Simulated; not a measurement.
# How the geometry moves the gap of GeSe (Pnma)

Aim: gaps of GeSe (Pnma) at the database cell and after a full relaxation.

Program: an electronic-structure code. Level of theory: PBE, HSE06 and G0W0, plane waves, PAW. Results are calculated unless marked as measured.

The database entry behind the starting cell differs from later determinations by our own check (about 0.3 % short), so it need not match the best structure at ambient conditions.

## Step 1: The structure

The structure is orthorhombic, space group Pnma (No. 62). The conventional cell has a = 10.790 Å, b = 3.820 Å, c = 4.380 Å, α = 90.00°, β = 90.00°, γ = 90.00°. Nearest to Ge lie 3 Se at 2.54 to 2.58 Å. Nearest to Se lie 3 Ge at 2.54 to 2.58 Å. Farther neighbours and most contacts between anions are not listed.

The cell and positions come from the Crystallography Open Database and are kept as given unless a step says otherwise. The default PAW set here is soft_2. Its files were made with PBE.

## Step 2: PBE bands at the given cell

Levels along a band path, at the cheap level, show where the edges lie and whether the meshes to come will hold them.

This step: DFT, PBE, plane waves, PAW.

File input.yaml:

```yaml
crystal:
  lattice:
    - [10.79, 0.0, 0.0]
    - [0.0, 3.82, 0.0]
    - [0.0, 0.0, 4.38]
  atoms:
    - { symbol: Ge, position: [0.121, 0.75, 0.894] }
    - { symbol: Ge, position: [0.621, 0.75, 0.606] }
    - { symbol: Ge, position: [0.379, 0.25, 0.394] }
    - { symbol: Ge, position: [0.879, 0.25, 0.106] }
    - { symbol: Se, position: [0.852, 0.75, 0.497] }
    - { symbol: Se, position: [0.352, 0.75, 0.003] }
    - { symbol: Se, position: [0.648, 0.25, 0.997] }
    - { symbol: Se, position: [0.148, 0.25, 0.503] }
kpoints:
  mp_grid: { grid: [2, 6, 6] }
  band_path:
    path:
      - [[0.0, 0.0, 0.0], [0.5, 0.0, 0.0], [0.5, 0.5, 0.0], [0.0, 0.5, 0.0], [0.0, 0.0, 0.0], [0.0, 0.0, 0.5], [0.5, 0.0, 0.5], [0.5, 0.5, 0.5], [0.0, 0.5, 0.5], [0.0, 0.0, 0.5]]
      - [[0.5, 0.0, 0.0], [0.5, 0.0, 0.5]]
      - [[0.0, 0.5, 0.0], [0.0, 0.5, 0.5]]
      - [[0.5, 0.5, 0.0], [0.5, 0.5, 0.5]]
    npoints: 10
hamiltonian:
  xc: pbe
scf:
  occupations: { method: fermi_dirac, width: 0.02 }
  n_extra_bands: 6
output:
  eigenvalues: true
  write_density: true
  write_potential: true
  elf: true
  volumetric_format: npy
```

The run is started by

```console
dft run input.yaml --threads 3 --pin off --max-ram 92160MiB --backend cuda --events-out ev --progress --plain --runs-dir out --devices 1 --max-vram 13GiB
```

Numbers of over 12 decimals in the logs are rounded to 6 here.

Log:

```text
scf.n_extra_bands = 6 over 60 filled bands (N_el = 120.0): the run solves 66 bands
GPUs: using 1 of 1 available (devices: 1).
Engine: dft, x86_64-unknown-linux-gnu
Pseudopotentials: kind: paw
Pseudopotential: Ge, paw, valence charge 14, recommended cutoff 420 eV (normal), Ge.paw
Pseudopotential: Se, paw, valence charge 16, recommended cutoff 420 eV (normal), Se.paw
Functional definition: PBE
  parameter kappa = 0.804
  parameter beta = 0.066725
  exchange = pbe_x(kappa = kappa, mu = beta*pi^2/3)
  correlation = pbe_c(beta = beta)
device memory: the entry about to start is reckoned to put 4.2 GiB on a device that reports 71.8 GiB free (of which the cap on the GPU budget leaves the run 13.0 GiB)
GPU FFT provider: cuFFT
GPU libraries: cuBLAS 13.8.2, cuFFT 12.4.0, cuSOLVER 12.3.4
Crystal: 8 atoms, lattice volume = 180.534 Å³
Basis set: ecut = 420 eV, 3547 PW (Γ)
Bands: 66, of which v1, the nominal top of the filled ones, is band 60 counted from 1 (59 counted from 0)
Symmetry: 8 space group operations
Space group: Pnma (ITA 62), of the structure as read, at distance tolerance 5.7e-5 Å
k-points: 32 of 72
Non-local potential: Ge, projectors of the file, l = 0: 2, l = 1: 2, l = 2: 3, l = 3: 1
Non-local potential: Se, projectors of the file, l = 0: 2, l = 1: 2, l = 2: 3, l = 3: 1
PAW form: soft (Blöchl's): semilocal exchange-correlation on the pseudo side does not see the compensation charge
PAW one-centre angular grid: Ge, 590 points (default); XC on 64 Gauss nodes
PAW one-centre angular grid: Se, 590 points (default); XC on 64 Gauss nodes
Initial density: superposition of atomic densities (neutral atoms: chi_scale 0, normalization atom), corrected by the library's trained network
Initial wavefunctions: pseudopotential atomic-orbital guess
GPU buffer pool allocated for 60750 grid points (all kernels)
GPU transforms: local potential and band sums: pruned to the plane-wave sphere, on 75×25×30
Functional: x = pbe(κ = 0.804, μ = 0.219515), c = pbe(β = 0.066725)
SCF iter   1: F=—  HF=-39057.913033 eV  |F-HF|=—  |Δ(HF+E_count)|=         —  Δρ=1.33e-3  dr2=3.76e-3  ethr=1.77e-3  ⟨swp⟩=6.1  Hψ=7519  notcnv=0
preconditioner: auto → Resta (q_TF=auto, 2.549 Å⁻¹)  ε∞=3.0  [insulator: Δε(μ)=0.636 eV  Ē_g=17.654 eV  σ=0.020 eV  W_gap=1.00  n_scr=56 (ndim 8)  ℏωp=24.7 eV  f_vac=0.000  D(μ)=0.00/eV (n_scr^D=0)  ε∞_Penn≈3.0]
SCF iter   2: F=—  HF=-39057.911736 eV  |F-HF|=—  |Δ(HF+E_count)|=   1.30e-3  Δρ=7.10e-4  dr2=8.69e-4  ethr=3.13e-6  ⟨swp⟩=2.0  Hψ=4564  notcnv=0  defer=39
SCF iter   3: F=—  HF=-39057.912285 eV  |F-HF|=—  |Δ(HF+E_count)|=   5.49e-4  Δρ=2.05e-4  dr2=7.34e-5  ethr=7.24e-7  ⟨swp⟩=2.0  Hψ=3981  notcnv=0  defer=41
SCF iter   4: F=—  HF=-39057.912394 eV  |F-HF|=—  |Δ(HF+E_count)|=   1.09e-4  Δρ=8.59e-5  dr2=1.27e-5  ethr=6.12e-8  ⟨swp⟩=2.0  Hψ=3975  notcnv=0  defer=41
SCF iter   5: F=—  HF=-39057.912404 eV  |F-HF|=—  |Δ(HF+E_count)|=   9.81e-6  Δρ=2.11e-5  dr2=8.93e-7  ethr=1.06e-8  ⟨swp⟩=2.0  Hψ=2735  notcnv=0  defer=41
SCF iter   6: F=—  HF=-39057.912405 eV  |F-HF|=—  |Δ(HF+E_count)|=   6.54e-7  Δρ=9.24e-6  dr2=1.18e-7  ethr=7.45e-10  ⟨swp⟩=2.0  Hψ=3933  notcnv=0  defer=41
SCF iter   7: F=-39057.912405 eV  HF=-39057.912405 eV  |F-HF|=1.07e-8  |Δ(HF+E_count)|=   9.19e-8  Δρ=3.28e-6  dr2=1.35e-8  ethr=8.33e-11  ⟨swp⟩=6.2  Hψ=5883  notcnv=0
SCF 1 converged in 7 iterations: F = -39057.912405 eV  dr2 = 1.35e-8
[...]
device memory: the entry about to start is reckoned to put 3.6 GiB on a device that reports 69.0 GiB free (of which the cap on the GPU budget leaves the run 13.0 GiB)
NSCF: frozen V_eff on 124 k-points
SCF converged after 7 iterations
Free energy (F): -39057.912405 eV
Harris-Foulkes:  -39057.912405 eV  (|F-HF|=1.07e-8)
Internal energy: -39057.912405 eV  (E = F + TS)
E sigma→0 (E₀):  -39057.912405 eV
Fermi energy:    9.219342 eV
--- Per-component energies (eV) ---
  E_band       = -2050.704404
  E_kinetic    = 914.136867
  E_local      = -18633.641081  (includes V_loc(G=0)·N_el)
  E_nonlocal   = -725.160863
  E_hartree    = 8692.676014
  E_xc         = -719.385561
  E_vxc        = -650.638902  (∫ρ·V_xc dr)
  E_paw        = -15705.626280  (= ΣΔE_a)
  E_vpaw       = -340.756987  (= ΣTr[D̂ρ^β])
  E_aug_tail   = -0.001201  (compensation charges beyond the density's cutoff)
  E_ewald      = -12880.910302
  E_smearing   = -0.000000  (= −TS)
  E_closure    = -0.000000  (closes the sum)
  Σ components = -39057.912405   (vs F -39057.912405, Δ=0.00e0)
--- Band table (eV; the first three rows and the last of 32) ---
  k-point 0: bands = [... 56 lower, 7.5562, 7.7846, 8.0652, 8.7974, 9.5305, 11.5433, 11.6339, 11.6556, ... 2 higher]
  k-point 1: bands = [... 56 lower, 7.5495, 7.5908, 8.2485, 8.7089, 9.6775, 10.9821, 11.5239, 11.6550, ... 2 higher]
  k-point 2: bands = [... 56 lower, 7.4027, 8.3459, 8.3940, 8.8943, 9.9987, 10.3011, 10.4964, 10.9717, ... 2 higher]
  k-point 31: bands = [... 56 lower, 7.3891, 7.3891, 7.3891, 7.3891, 11.4494, 11.4494, 11.4494, 11.4494, ... 2 higher]
```

Elapsed: 14 s, on 1 × NVIDIA H100 80GB HBM3 (shared by 6 runs) with 3 threads of AMD EPYC 7R13 (Zen 3), shared host; peak memory 1.1 GiB.

This step gave:

- filled bands: 60
- gap: 0.6361 eV
- valence top at: k = (0.000, 0.000, 0.333)
- conduction bottom at: Γ
- least direct gap: 0.7331 eV

The gap is indirect, with the least direct gap 0.10 eV higher.

## Step 3: The relaxed cell

Cell and ions were relaxed with PBE-D3(BJ); that run is not shown. It left this cell:

Symmetry: Pnma, No. 62, orthorhombic system. Conventional cell: a = 11.012 Å, b = 3.882 Å, c = 4.415 Å, α = 90.00°, β = 90.00°, γ = 90.00°. Nearest to Ge lie 3 Se at 2.58 to 2.60 Å. Nearest to Se lie 3 Ge at 2.58 to 2.60 Å. Farther neighbours and most contacts between anions are not listed.

## Step 4: PBE at the relaxed cell

The cell differs from the one that the last finished run ended in (a 10.790 → 11.012 Å, b 3.820 → 3.882 Å, c 4.380 → 4.415 Å).

input.yaml, the sections that differ from step 2:

```yaml
crystal:
  lattice:
    - [11.0119201512, 0.0, 0.0]
    - [0.0, 3.8819806863, 0.0]
    - [0.0, 0.0, 4.4150312013]
  atoms:
    - { symbol: Ge, position: [0.1246934845, 0.75, 0.8880451404] }
    - { symbol: Ge, position: [0.6246934845, 0.75, 0.6119548596] }
    - { symbol: Ge, position: [0.3753065155, 0.25, 0.3880451404] }
    - { symbol: Ge, position: [0.8753065155, 0.25, 0.1119548596] }
    - { symbol: Se, position: [0.8547111407, 0.75, 0.5014343411] }
    - { symbol: Se, position: [0.3547111407, 0.75, -0.0014343411] }
    - { symbol: Se, position: [0.6452888593, 0.25, 1.0014343411] }
    - { symbol: Se, position: [0.1452888593, 0.25, 0.4985656589] }
output:
  eigenvalues: true
# kpoints, hamiltonian, scf: as in step 2
```

Log:

```text
[...]
GPUs: using 1 of 1 available (devices: 1).
[...]
GPU FFT provider: cuFFT
GPU libraries: cuBLAS 13.8.2, cuFFT 12.4.0, cuSOLVER 12.3.4
Crystal: 8 atoms, lattice volume = 188.734 Å³
Basis set: ecut = 420 eV, 3715 PW (Γ)
Bands: 66, of which v1, the nominal top of the filled ones, is band 60 counted from 1 (59 counted from 0)
[... 1 set-up line as in the run before ...]
[...]
k-points: 32 of 72
[...]
--- Band table (eV; the first three rows and the last of 32) ---
  k-point 0: bands = [... 56 lower, 6.8578, 7.1467, 7.4521, 8.0656, 8.9840, 10.9529, 10.9631, 10.9751, ... 2 higher]
  k-point 1: bands = [... 56 lower, 6.8630, 7.0698, 7.5829, 7.9797, 9.0458, 10.3350, 10.8702, 10.9689, ... 2 higher]
  k-point 2: bands = [... 56 lower, 6.8320, 7.6141, 7.7219, 8.2742, 9.3182, 9.5873, 9.8443, 10.4337, ... 2 higher]
  k-point 31: bands = [... 56 lower, 6.7758, 6.7758, 6.7758, 6.7758, 10.8653, 10.8653, 10.8653, 10.8653, ... 2 higher]
[key lines of the parts left out:]
SCF converged after 7 iterations
Free energy (F): -39058.023003 eV
Fermi energy:    8.635166 eV
```

The job ended after 16 s (1 × NVIDIA H100 80GB HBM3 (shared by 6 runs) with 3 threads; peak memory 0.98 GiB; 18 s of CPU time).

This step gave:

| Quantity | Value |
| --- | --- |
| gap | 0.6991 eV |
| valence top at | k = (0.000, 0.000, 0.350) |
| conduction bottom at | k = (0.000, 0.000, 0.050) |
| least direct gap | 0.9181 eV |

The gap is indirect, with the least direct gap 0.22 eV higher.

## Step 5: HSE06 at the relaxed cell

The screened hybrid is the usual rung above semilocal functionals: a quarter of exact exchange, cut off beyond a few ångström.

This step: DFT, HSE06, plane waves, PAW.

input.yaml, the sections that differ from step 4:

```yaml
kpoints:
  mp_grid: { grid: [2, 4, 4] }
  band_path:
    path:
      - [0.0, 0.0, 0.0]
      - [0.5, 0.0, 0.0]
      - [0.5, 0.5, 0.0]
      - [0.0, 0.5, 0.0]
      - [0.0, 0.0, 0.5]
      - [0.5, 0.0, 0.5]
      - [0.5, 0.5, 0.5]
      - [0.0, 0.5, 0.5]
      - [0.0, 0.0, 0.3333333333]
      - [0.0, 0.0, 0.35]
      - [0.0, 0.0, 0.05]
    npoints: 1
hamiltonian:
  xc: hse06
scf:
  occupations: { method: fixed }
  n_extra_bands: 6
# crystal, output: as in step 4
```

Log:

```text
[...]
GPUs: using 1 of 1 available (devices: 1).
[...]
davidson cushion auto → on  (no smearing: the cushion is to keep the highest requested band from converging to the state above it; pin scf.eigensolver.cushion to override)
[...]
GPU FFT provider: cuFFT
GPU libraries: cuBLAS 13.8.2, cuFFT 12.4.0, cuSOLVER 12.3.4
Crystal: 8 atoms, lattice volume = 188.734 Å³
Basis set: ecut = 420 eV, 3715 PW (Γ)
[...]
Fermi energy:    7.697817 eV
[...]
--- Band table (eV; the first three rows and the last of 18) ---
  k-point 0: bands = [... 56 lower, 6.3222, 6.6729, 7.0009, 7.6978, 9.1499, 11.2243, 11.2416, 11.3328, ... 2 higher]
  k-point 1: bands = [... 56 lower, 6.3023, 6.8331, 7.4316, 7.6593, 9.4613, 10.0104, 10.5961, 11.0757, ... 2 higher]
  k-point 2: bands = [... 56 lower, 7.0488, 7.0488, 7.5882, 7.5882, 9.7008, 9.7008, 10.4398, 10.4398, ... 2 higher]
  k-point 17: bands = [... 56 lower, 6.2380, 6.2380, 6.2380, 6.2380, 11.1585, 11.1585, 11.1585, 11.1585, ... 2 higher]
[key lines of the parts left out:]
Free energy (F): -39067.003070 eV
```

Elapsed: 46 s, on 1 × NVIDIA H100 80GB HBM3 (shared by 6 runs) with 3 threads; peak memory 1.6 GiB; 89 s of CPU time.

This step gave:

* gap: 1.195 eV
* valence top at: v'
* conduction bottom at: Γ
* least direct gap: 1.452 eV

The gap stands +0.50 eV against PBE.

## Step 6: G0W0 at the relaxed cell

Now the one-shot GW correction: screening in the RPA, then the self-energy of the levels asked for.

This step: G0W0 on PBE, plane waves, PAW.

Edit input.yaml of step 5 so:

```diff
@@ -16,22 +16,11 @@
   mp_grid: { grid: [2, 4, 4] }
-  band_path:
-    path:
-      - [0.0, 0.0, 0.0]
-      - [0.5, 0.0, 0.0]
-      - [0.5, 0.5, 0.0]
-      - [0.0, 0.5, 0.0]
-      - [0.0, 0.0, 0.5]
-      - [0.5, 0.0, 0.5]
-      - [0.5, 0.5, 0.5]
-      - [0.0, 0.5, 0.5]
-      - [0.0, 0.0, 0.3333333333]
-      - [0.0, 0.0, 0.35]
-      - [0.0, 0.0, 0.05]
-    npoints: 1
 hamiltonian:
-  xc: hse06
+  xc: pbe
 scf:
   occupations: { method: fixed }
-  n_extra_bands: 6
-output:
-  eigenvalues: true
+gw:
+  n_empty_bands: 521
+  ecut_chi: 114
+  qp_bands: [v2, c2]
+  qp_kpoints: band_edges
+  screening: { model: contour_deformation }
```

Log:

```text
GPUs: using 1 of 1 available (devices: 1).
[...]
GPU FFT provider: cuFFT
GPU libraries: cuBLAS 13.8.2, cuFFT 12.4.0, cuSOLVER 12.3.4
Crystal: 8 atoms, lattice volume = 188.734 Å³
Basis set: ecut = 420 eV, 3715 PW (Γ)
Bands: 72, of which v1, the nominal top of the filled ones, is band 60 counted from 1 (59 counted from 0)
[... 1 set-up line as in the run before ...]
[...]
k-points: 18 of 32
[...]
1    62      9.7756    -9.2466    -3.6015   -12.8891  0.7665     9.8165     9.8165  root
[...]
15    59      6.7930   -15.3590     1.3072   -13.6077  0.7397     6.3444     6.3490  root
    15    60      6.7930   -15.3590     1.3072   -13.6077  0.7397     6.3444     6.3490  root
    15    61      9.7568    -9.2071    -3.5957   -12.8338  0.7651     9.7878     9.7878  root
    15    62      9.7568    -9.2071    -3.5957   -12.8338  0.7651     9.7878     9.7878  root
[key lines of the parts left out:]
SCF converged after 6 iterations
Free energy (F): -39058.074040 eV
Fermi energy:    8.061514 eV
```

Wall time 48 s (1 × NVIDIA H100 80GB HBM3 (shared by 6 runs) with 3 threads); peak memory 2.7 GiB.

Numbers from this step:

```
bands summed                                 : 581
RPA ε∞ on this mesh (eigenvalues)            : 12.51, 13.26, 18.96
plane waves in the screening matrix          : 515
G0W0 gap on the mesh                         : 1.299 eV
k of the valence top                         : 0, 0, 0
k of the conduction bottom                   : 0, 0, 0
starting gap on the mesh                     : 0.9203 eV
least direct G0W0 gap on the computed points : 1.299 eV
```

The gap on the mesh goes from 0.92 eV to 1.30 eV, a correction of +0.38 eV. Between the two edge states, bare exchange in place of the xc potential would open the gap by 4.94 eV, and correlation takes back 4.56 eV. The start differs from the 0.70 eV found before because this mesh misses an edge.

## Step 7: G0W0 at the given cell

File input.yaml:

```yaml
crystal:
  lattice:
    - [10.79, 0.0, 0.0]
    - [0.0, 3.82, 0.0]
    - [0.0, 0.0, 4.38]
  atoms:
    - { symbol: Ge, position: [0.121, 0.75, 0.894] }
    - { symbol: Ge, position: [0.621, 0.75, 0.606] }
    - { symbol: Ge, position: [0.379, 0.25, 0.394] }
    - { symbol: Ge, position: [0.879, 0.25, 0.106] }
    - { symbol: Se, position: [0.852, 0.75, 0.497] }
    - { symbol: Se, position: [0.352, 0.75, 0.003] }
    - { symbol: Se, position: [0.648, 0.25, 0.997] }
    - { symbol: Se, position: [0.148, 0.25, 0.503] }
kpoints:
  mp_grid: { grid: [2, 4, 4] }
hamiltonian:
  xc: pbe
scf:
  occupations: { method: fixed }
gw:
  n_empty_bands: 498
  ecut_chi: 114
  qp_bands: [v2, c2]
  qp_kpoints: band_edges
  screening: { model: contour_deformation }
```

Log:

```text
GPUs: using 1 of 1 available (devices: 1).
[...]
GPU FFT provider: cuFFT
GPU libraries: cuBLAS 13.8.2, cuFFT 12.4.0, cuSOLVER 12.3.4
Crystal: 8 atoms, lattice volume = 180.534 Å³
Basis set: ecut = 420 eV, 3547 PW (Γ)
Bands: 72, of which v1, the nominal top of the filled ones, is band 60 counted from 1 (59 counted from 0)
[... 1 set-up line as in the run before ...]
[...]
k-points: 18 of 32
[...]
1    62     10.4118    -9.4416    -3.6533   -13.1510  0.7701    10.4679    10.4679  root
[...]
15    59      7.2763   -15.5597     1.3645   -13.7629  0.7418     6.8394     6.8440  root
    15    60      7.2763   -15.5597     1.3645   -13.7629  0.7418     6.8394     6.8440  root
    15    61     10.3731    -9.3487    -3.6209   -12.9991  0.7678    10.4026    10.4026  root
    15    62     10.3731    -9.3487    -3.6209   -12.9991  0.7678    10.4026    10.4026  root
[key lines of the parts left out:]
SCF converged after 6 iterations
Free energy (F): -39057.959961 eV
Fermi energy:    8.793721 eV
```

Wall time 36 s (1 × NVIDIA H100 80GB HBM3 (shared by 6 runs) with 3 threads); peak memory 2.5 GiB.

Numbers from this step:

| Item | Value |
| --- | --- |
| bands summed | 558 |
| RPA ε∞ on this mesh (eigenvalues) | 13.16, 14.10, 21.59 |
| plane waves in the screening matrix | 507 |
| G0W0 gap on the mesh | 1.098 eV |
| k of the valence top | 0, 0, 0 |
| k of the conduction bottom | 0, 0, 0 |
| starting gap on the mesh | 0.7349 eV |
| least direct G0W0 gap on the computed points | 1.098 eV |

The gap on the mesh goes from 0.73 eV to 1.10 eV, a correction of +0.36 eV. Between the two edge states, bare exchange in place of the xc potential would open the gap by 4.85 eV, and correlation takes back 4.48 eV. The start differs from the 0.64 eV found before because this mesh misses an edge.

## Step 8: Together

G0W0 rows are gaps on the mesh, lowered by the amount that the mesh misses the start's edges, a rough step that assumes the same correction there.

```tsv
level	given cell (eV)	relaxed cell (eV)	change (eV)
PBE	0.64	0.70	+0.06
HSE06	-	1.20	-
G0W0@PBE	1.00	1.08	+0.08
```

## Step 9: What came out

```json
{"volume change": "+4.5 %", "PBE, given cell": "0.64 eV", "PBE, relaxed cell": "0.70 eV", "HSE06, relaxed cell": "1.20 eV", "G0W0@PBE, relaxed cell": "1.08 eV", "G0W0@PBE, given cell": "1.00 eV", "known limits": "not at the basis limit; no spin-orbit coupling; coarse k mesh"}
```

**Reading.** Relaxation changes the volume by +4.5 % and the gap by +0.06 eV (PBE) and +0.08 eV (G0W0@PBE). Bands and cutoff are finite, so the gap is not at the basis limit. The miss can reach some tenths of an eV and take either sign; the mesh is an error of its own. The 2×4×4 mesh is coarse for this cell (its supercell is 15 Å along the shortest edge). The RPA ε∞ on it, from the PBE start, is 13.16, 14.10 and 21.59; such meshes misread the long-range screening, most where the gap is narrow. The many-body steps are scalar-relativistic: spin-orbit coupling is not in them.

[Paths, hosts, dates, memory and timing lines, banners, echoed tables and standing remarks are left out of the program output.]

[Logs are printed without paths, hosts, clocks, repeated set-up lines and the standing remarks that a program may print on its own settings, such as how far it seeks lower states.]

[Runs of the session that timed out or met a known fault of the program may be left out.]

[Cells called generated may have been cut or substituted from an entry of the Crystallography Open Database or the Materials Project.]

[Hosts, paths, dates, database ids (printed as entryN), source tags and the programs' standing remarks are cut or masked in the printed files.]
